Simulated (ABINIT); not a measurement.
# ZnSe (Stilleite): one start, several treatments of the self-energy

Wanted: the gap of ZnSe (Stilleite) under several approximations, with cost.

Calculated with ABINIT 10.8.3; PBE and many-body steps on it, plane waves.

**Experimental background.**

- Gap 2.695 ± 0.003 eV: excitonic gap from free-exciton PL, not corrected for exciton binding; photoluminescence; 300 K; bulk crystal (Bridgman-grown crystal, polished and etched) (“Alloy Disordering Effects on the Thermal Conductivity and Energy Gap Temperature Dependence of Cd1−xZnxSe Ternary Crystals Grown by the Bridgman Method”, 2023, pmc:10253836).

Report form: the programs' logs are mostly left out.

## Step 1: The starting structure

The structure is cubic, space group F-43m (No. 216). The conventional cell has a = 5.668 Å, b = 5.668 Å, c = 5.668 Å, α = 90.00°, β = 90.00°, γ = 90.00°. Zn has 4 Se at 2.45 Å nearest. Nearest to Se lie 4 Zn at 2.45 Å. Farther neighbours and most contacts between anions are not listed.

Coordinates:

```cif
data_structure
_symmetry_space_group_name_H-M 'F-43m'
_symmetry_Int_Tables_number 216
_cell_length_a 5.6676
_cell_length_b 5.6676
_cell_length_c 5.6676
_cell_angle_alpha 90.000
_cell_angle_beta 90.000
_cell_angle_gamma 90.000
_cell_volume 182.05
loop_
_atom_site_label
_atom_site_type_symbol
_atom_site_symmetry_multiplicity
_atom_site_Wyckoff_symbol
_atom_site_fract_x
_atom_site_fract_y
_atom_site_fract_z
_atom_site_occupancy
Zn1 Zn 4 a 0.00000 0.00000 0.00000 1
Se1 Se 4 d 0.25000 0.25000 0.75000 1
```

The cell and positions come from the Crystallography Open Database and are kept as given unless a step says otherwise.

## Step 2: Empty states on the mesh, 4×4×4 mesh, 161 bands

This step: ABINIT 10.8.3; DFT, PBE, plane waves, norm-conserving pseudopotentials.

The sums over transitions need many empty states on a uniform mesh; this step solves for them.

Contents of run.abi:

```
acell 3*1.0 Angstrom
rprim 
  -0.000000000000 2.833800000000 2.833800000000
  2.833800000000 -0.000000000000 2.833800000000
  2.833800000000 2.833800000000 0.000000000000
ntypat 2
znucl 30 34
natom 2
typat 1 2
xred 
  0.000000000000 0.000000000000 0.000000000000
  0.250000000000 0.250000000000 0.250000000000
pp_dirpath "pseudos"
pseudos "Zn.upf, Se.upf"
ecut 39
ngkpt 4 4 4
nshiftk 1
shiftk 0 0 0
kptopt 1
chksymbreak 0
irdden 1
istwfk *1
nband 161
prtvol 0
optdriver 6
gwr_task "HDIAGO"
paral_kgb 0
occopt 1
indata_prefix "in"
outdata_prefix "out"
tmpdata_prefix "tmp"
```

Launch:

```sh
> OMP_NUM_THREADS=1 mpirun -n 4 abinit run.abi > log
```

It took 69 s on 4 MPI ranks of Arm Neoverse V1, shared host; peak memory 3 GiB.

This step gave:

- gap: 1.288 eV
- k of the valence top: 0, 0, 0
- k of the conduction bottom: 0, 0, 0
- least direct gap: 1.288 eV
- k points computed: 8
- lowest point of the top converged band, above the valence top: 110.4414 eV

On this mesh the gap is 1.288 eV.

The density comes from a self-consistent run that is not shown.

## Step 3: Screening, 4×4×4 mesh, 153 bands, screening to 190.5 eV

The RPA dielectric matrix is built and inverted for each q.

This step: RPA screening on PBE, plane waves, norm-conserving pseudopotentials.

Changes to run.abi since step 2:

```diff
@@ -20,10 +20,11 @@
 chksymbreak 0
-irdden 1
 istwfk *1
-nband 161
-prtvol 0
-optdriver 6
-gwr_task "HDIAGO"
-paral_kgb 0
 occopt 1
+irdwfk 1
+optdriver 3
+nband 153
+ecuteps 7
+inclvkb 2
+awtr 1
+symchi 1
 indata_prefix "in"
```

Run time: 67 s. Hardware: 4 MPI ranks; peak memory 1.3 GiB.

This step gave:

```yaml
eps_infinity_with_local_fields_on_this_mesh_along_the_program_s_q_direction: 14.04
the_same_without_local_fields: 15.00
plasma_frequency: 33.02 eV
plane_waves_in_the_screening_matrix: 283
```

Local fields lower ε∞ by 6 %. On a Γ-centred mesh this coarse the value itself is usually too large, while a short band sum pulls it down.

## Step 4: G0W0, Godby-Needs plasmon pole

The self-energy is evaluated for the states that the input lists, and the levels follow from it, in one-shot runs by the linearised quasiparticle equation.

This step: G0W0 on PBE, plane waves, norm-conserving pseudopotentials.

Changes to run.abi since step 3:

```diff
@@ -23,8 +23,15 @@
 irdwfk 1
-optdriver 3
+optdriver 4
 nband 153
+gwcalctyp 0
+ecutsigx 39
+symsigma 1
+nkptgw 1
+kptgw 
+  0.0000000000 0.0000000000 0.0000000000
+bdgw 
+  16 22
 ecuteps 7
-inclvkb 2
-awtr 1
-symchi 1
+irdscr 1
+ppmodel 1
 indata_prefix "in"
```

Wall time 12 s (4 MPI ranks); peak memory 1 GiB.

This step gave:

* G0W0 gap on the points computed: 2.521 eV
* starting gap on the mesh: 1.288 eV
* k of the valence top: 0, 0, 0
* k of the conduction bottom: 0, 0, 0
* Z at the valence top: 0.799
* Z at the conduction bottom: 0.815
* least direct G0W0 gap on the computed points: 2.521 eV

The gap on the mesh goes from 1.29 eV to 2.52 eV, a correction of +1.23 eV.

## Step 5: G0W0, Hybertsen-Louie plasmon pole

Changes to run.abi since step 4:

```diff
@@ -35,3 +35,3 @@
 irdscr 1
-ppmodel 1
+ppmodel 2
 indata_prefix "in"
```

Elapsed: 11 s, on 4 MPI ranks; peak memory 1 GiB; 45 s of CPU time.

This step gave:

| Property | Result |
| --- | --- |
| G0W0 gap on the points computed | 2.515 eV |
| starting gap on the mesh | 1.288 eV |
| k of the valence top | 0, 0, 0 |
| k of the conduction bottom | 0, 0, 0 |
| Z at the valence top | 0.87 |
| Z at the conduction bottom | 0.878 |
| least direct G0W0 gap on the computed points | 2.515 eV |

Against G0W0 in ABINIT (4×4×4 mesh, 153 bands, screening to 190.5 eV, Godby-Needs plasmon pole), the gap moves by −0.006 eV.

## Step 6: G0W0, von der Linden-Horsch plasmon pole

Changes to run.abi since step 5:

```diff
@@ -35,3 +35,3 @@
 irdscr 1
-ppmodel 2
+ppmodel 3
 indata_prefix "in"
```

Elapsed: 6.5 s, on 4 MPI ranks; peak memory 1.1 GiB; 25 s of CPU time.

This step gave:

```
G0W0 gap on the points computed              : 2.473 eV
starting gap on the mesh                     : 1.288 eV
k of the valence top                         : 0, 0, 0
k of the conduction bottom                   : 0, 0, 0
least direct G0W0 gap on the computed points : 2.473 eV
```

Against G0W0 in ABINIT (4×4×4 mesh, 153 bands, screening to 190.5 eV, Godby-Needs plasmon pole), the gap moves by −0.048 eV.

## Step 7: G0W0, Engel-Farid plasmon pole

Changes to run.abi since step 6:

```diff
@@ -35,3 +35,3 @@
 irdscr 1
-ppmodel 3
+ppmodel 4
 indata_prefix "in"
```

Wall time 6.4 s (4 MPI ranks); peak memory 1.1 GiB; 25 s of CPU time.

This step gave:

* G0W0 gap on the points computed: 2.363 eV
* starting gap on the mesh: 1.288 eV
* k of the valence top: 0, 0, 0
* k of the conduction bottom: 0, 0, 0
* least direct G0W0 gap on the computed points: 2.363 eV

Against G0W0 in ABINIT (4×4×4 mesh, 153 bands, screening to 190.5 eV, Godby-Needs plasmon pole), the gap moves by −0.158 eV.

## Step 8: One-shot SEX

This step: one-shot SEX on PBE, plane waves, norm-conserving pseudopotentials.

Changes to run.abi since step 7:

```diff
@@ -25,3 +25,3 @@
 nband 153
-gwcalctyp 0
+gwcalctyp 6
 ecutsigx 39
@@ -35,3 +35,2 @@
 irdscr 1
-ppmodel 4
 indata_prefix "in"
```

Wall time 3.2 s (4 MPI ranks); peak memory 0.66 GiB.

This step gave:

| Quantity | Value |
| --- | --- |
| quasiparticle gap on the points computed | 1.226 eV |
| starting gap on the mesh | 1.288 eV |
| k of the valence top | 0, 0, 0 |
| k of the conduction bottom | 0, 0, 0 |
| least direct quasiparticle gap on the computed points | 1.226 eV |

Against G0W0 in ABINIT (4×4×4 mesh, 153 bands, screening to 190.5 eV, Godby-Needs plasmon pole), the gap moves by −1.295 eV.

## Step 9: One-shot COHSEX

This step: one-shot COHSEX on PBE, plane waves, norm-conserving pseudopotentials.

Changes to run.abi since step 8:

```diff
@@ -25,3 +25,3 @@
 nband 153
-gwcalctyp 6
+gwcalctyp 7
 ecutsigx 39
```

It took 3.2 s on 4 MPI ranks; peak memory 0.66 GiB.

Numbers from this step:

```yaml
quasiparticle_gap_on_the_points_computed: 2.86 eV
starting_gap_on_the_mesh: 1.288 eV
k_of_the_valence_top: 0, 0, 0
k_of_the_conduction_bottom: 0, 0, 0
least_direct_quasiparticle_gap_on_the_computed_points: 2.86 eV
```

Against G0W0 in ABINIT (4×4×4 mesh, 153 bands, screening to 190.5 eV, Godby-Needs plasmon pole), the gap moves by +0.339 eV.

## Step 10: One-shot Hartree-Fock

This step: one-shot Hartree-Fock on PBE, plane waves, norm-conserving pseudopotentials.

Changes to run.abi since step 9:

```diff
@@ -24,4 +24,4 @@
 optdriver 4
-nband 153
-gwcalctyp 7
+nband 22
+gwcalctyp 5
 ecutsigx 39
@@ -33,4 +33,4 @@
   16 22
-ecuteps 7
-irdscr 1
+ixc_sigma 40
+fftgw 31
 indata_prefix "in"
```

Run time: 3 s. Hardware: 4 MPI ranks; peak memory 0.19 GiB.

This step gave:

```yaml
quasiparticle_gap_on_the_points_computed: 8.895 eV
starting_gap_on_the_mesh: 1.288 eV
k_of_the_valence_top: 0, 0, 0
k_of_the_conduction_bottom: 0, 0, 0
least_direct_quasiparticle_gap_on_the_computed_points: 8.895 eV
```

Against G0W0 in ABINIT (4×4×4 mesh, 153 bands, screening to 190.5 eV, Godby-Needs plasmon pole), the gap moves by +6.374 eV.

## Step 11: Screening, 4×4×4 mesh, 153 bands, screening to 190.5 eV

This step: RPA screening on PBE, plane waves, norm-conserving pseudopotentials.

Changes to run.abi since step 10:

```diff
@@ -23,14 +23,11 @@
 irdwfk 1
-optdriver 4
-nband 22
-gwcalctyp 5
-ecutsigx 39
-symsigma 1
-nkptgw 1
-kptgw 
-  0.0000000000 0.0000000000 0.0000000000
-bdgw 
-  16 22
-ixc_sigma 40
-fftgw 31
+optdriver 3
+nband 153
+ecuteps 7
+inclvkb 2
+awtr 1
+symchi 1
+gwcalctyp 1
+nfreqre 0
+nfreqim 16
 indata_prefix "in"
```

Wall time 4 min (4 MPI ranks); peak memory 1.4 GiB.

Numbers from this step:

```yaml
eps_infinity_with_local_fields_on_this_mesh_along_the_program_s_q_direction: 14.04
the_same_without_local_fields: 15.00
plasma_frequency: 33.02 eV
plane_waves_in_the_screening_matrix: 283
```

## Step 12: G0W0, analytic continuation

This step: G0W0 on PBE, plane waves, norm-conserving pseudopotentials.

Changes to run.abi since step 11:

```diff
@@ -23,11 +23,16 @@
 irdwfk 1
-optdriver 3
+optdriver 4
 nband 153
+gwcalctyp 1
+ecutsigx 39
+symsigma 1
+nkptgw 1
+kptgw 
+  0.0000000000 0.0000000000 0.0000000000
+bdgw 
+  16 22
 ecuteps 7
-inclvkb 2
-awtr 1
-symchi 1
-gwcalctyp 1
-nfreqre 0
-nfreqim 16
+irdscr 1
+nomegasi 12
+omegasimax 25 eV
 indata_prefix "in"
```

Wall time 8.2 s (4 MPI ranks); peak memory 1.1 GiB.

Numbers from this step:

```yaml
g0w0_gap_on_the_points_computed: 2.165 eV
starting_gap_on_the_mesh: 1.288 eV
k_of_the_valence_top: 0, 0, 0
k_of_the_conduction_bottom: 0, 0, 0
least_direct_g0w0_gap_on_the_computed_points: 2.165 eV
```

Against G0W0 in ABINIT (4×4×4 mesh, 153 bands, screening to 190.5 eV, Godby-Needs plasmon pole), the gap moves by −0.356 eV.

## Step 13: Side by side

Times are wall times on 4 MPI ranks of Arm Neoverse V1, shared host, good to a factor of about two. A run's time includes the screening step that it read.

```
                                     run   mesh  bands  screening cutoff (eV)  DFT gap (eV)  gap on the mesh (eV)  direct (eV)  ε∞ used     time
          G0W0, Godby-Needs plasmon pole  4×4×4    153                  190.5         1.288                 2.521        2.521    14.04     79 s
      G0W0, Hybertsen-Louie plasmon pole  4×4×4    153                  190.5         1.288                 2.515        2.515    14.04     78 s
G0W0, von der Linden-Horsch plasmon pole  4×4×4    153                  190.5         1.288                 2.473        2.473    14.04     73 s
          G0W0, Engel-Farid plasmon pole  4×4×4    153                  190.5         1.288                 2.363        2.363    14.04     73 s
                            one-shot SEX  4×4×4    153                  190.5         1.288                 1.226        1.226    14.04     70 s
                         one-shot COHSEX  4×4×4    153                  190.5         1.288                 2.860        2.860    14.04     70 s
                   one-shot Hartree-Fock  4×4×4      -                      -         1.288                 8.895        8.895        -      3 s
             G0W0, analytic continuation  4×4×4    153                  190.5         1.288                 2.165        2.165    14.04  4.2 min
```

## Step 14: What came out

```yaml
g0w0_godby_needs_plasmon_pole: 2.521 eV
g0w0_hybertsen_louie_plasmon_pole: 2.515 eV
g0w0_von_der_linden_horsch_plasmon_pole: 2.473 eV
g0w0_engel_farid_plasmon_pole: 2.363 eV
one_shot_sex: 1.226 eV
one_shot_cohsex: 2.860 eV
one_shot_hartree_fock: 8.895 eV
g0w0_analytic_continuation: 2.165 eV
known_limits: not at the basis limit; exchange with frozen shells missing; no spin-orbit coupling; coarse k mesh
```

In words: G0W0, Hybertsen-Louie plasmon pole: −0.006 eV against G0W0, Godby-Needs plasmon pole. G0W0, von der Linden-Horsch plasmon pole: −0.048 eV against G0W0, Godby-Needs plasmon pole. G0W0, Engel-Farid plasmon pole: −0.158 eV against G0W0, Godby-Needs plasmon pole. One-shot SEX: −1.295 eV against G0W0, Godby-Needs plasmon pole. One-shot COHSEX: +0.339 eV against G0W0, Godby-Needs plasmon pole. One-shot Hartree-Fock: +6.374 eV against G0W0, Godby-Needs plasmon pole. G0W0, analytic continuation: −0.356 eV against G0W0, Godby-Needs plasmon pole. Bare exchange alone opens the gap to 8.89 eV; against G0W0, correlation takes back 6.37 eV. Static COHSEX lies above G0W0: it lacks the factor Z and overstates the Coulomb hole of the filled states. Against experiment, by G0W0, Godby-Needs plasmon pole: the direct gap of 2.52 eV lies −0.17 eV from the measured 2.695 ± 0.003 eV (exciton, 300 K, 2023). An exciton line or allowed optical edge lies below the quasiparticle gap by the binding energy; a forbidden edge can push the onset above it. These are gaps on the mesh, at modest bands and cutoff. The calculation has static nuclei and no excitons; a measured gap holds zero-point and thermal motion, which mostly lowers it. Bands and cutoff are finite, so the gap is not at the basis limit. The miss can reach some tenths of an eV and take either sign; the mesh is an error of its own. In the G0W0 runs levels were corrected at 1 k point alone, so a gap called «on the mesh» is the least over those, and an edge elsewhere would be missed. The 4×4×4 mesh is coarse for this cell, which bears on the long-range parts of exchange and screening. The norm-conserving file of at least one element keeps a d shell over frozen s and p shells of the same row. Exchange with those shells is missing from the self-energy, an error of 0.3 to 0.9 eV in cases checked, whose sign depends on which edge lies on those atoms. The many-body steps are scalar-relativistic: spin-orbit coupling is not in them.

[Paths, hosts, dates, memory and timing lines, banners, echoed tables and standing remarks are left out of the program output.]

[Logs are printed without paths, hosts, clocks, repeated set-up lines and the standing remarks that a program may print on its own settings, such as how far it seeks lower states.]

[Runs of the session that timed out or met a known fault of the program may be left out.]

[Hosts, paths, dates, database ids (printed as entryN), source tags and the programs' standing remarks are cut or masked in the printed files.]

[G0W0 gaps are taken among the corrected bands and points alone; a level outside them can change the order at an edge.]

[Where the unnamed code stands beside ABINIT at settings called matched, ABINIT's density can come from a denser mesh and the files from another edition; pairs whose starting gaps differed by over 0.03 eV were left out, so agreement reads better than it is.]
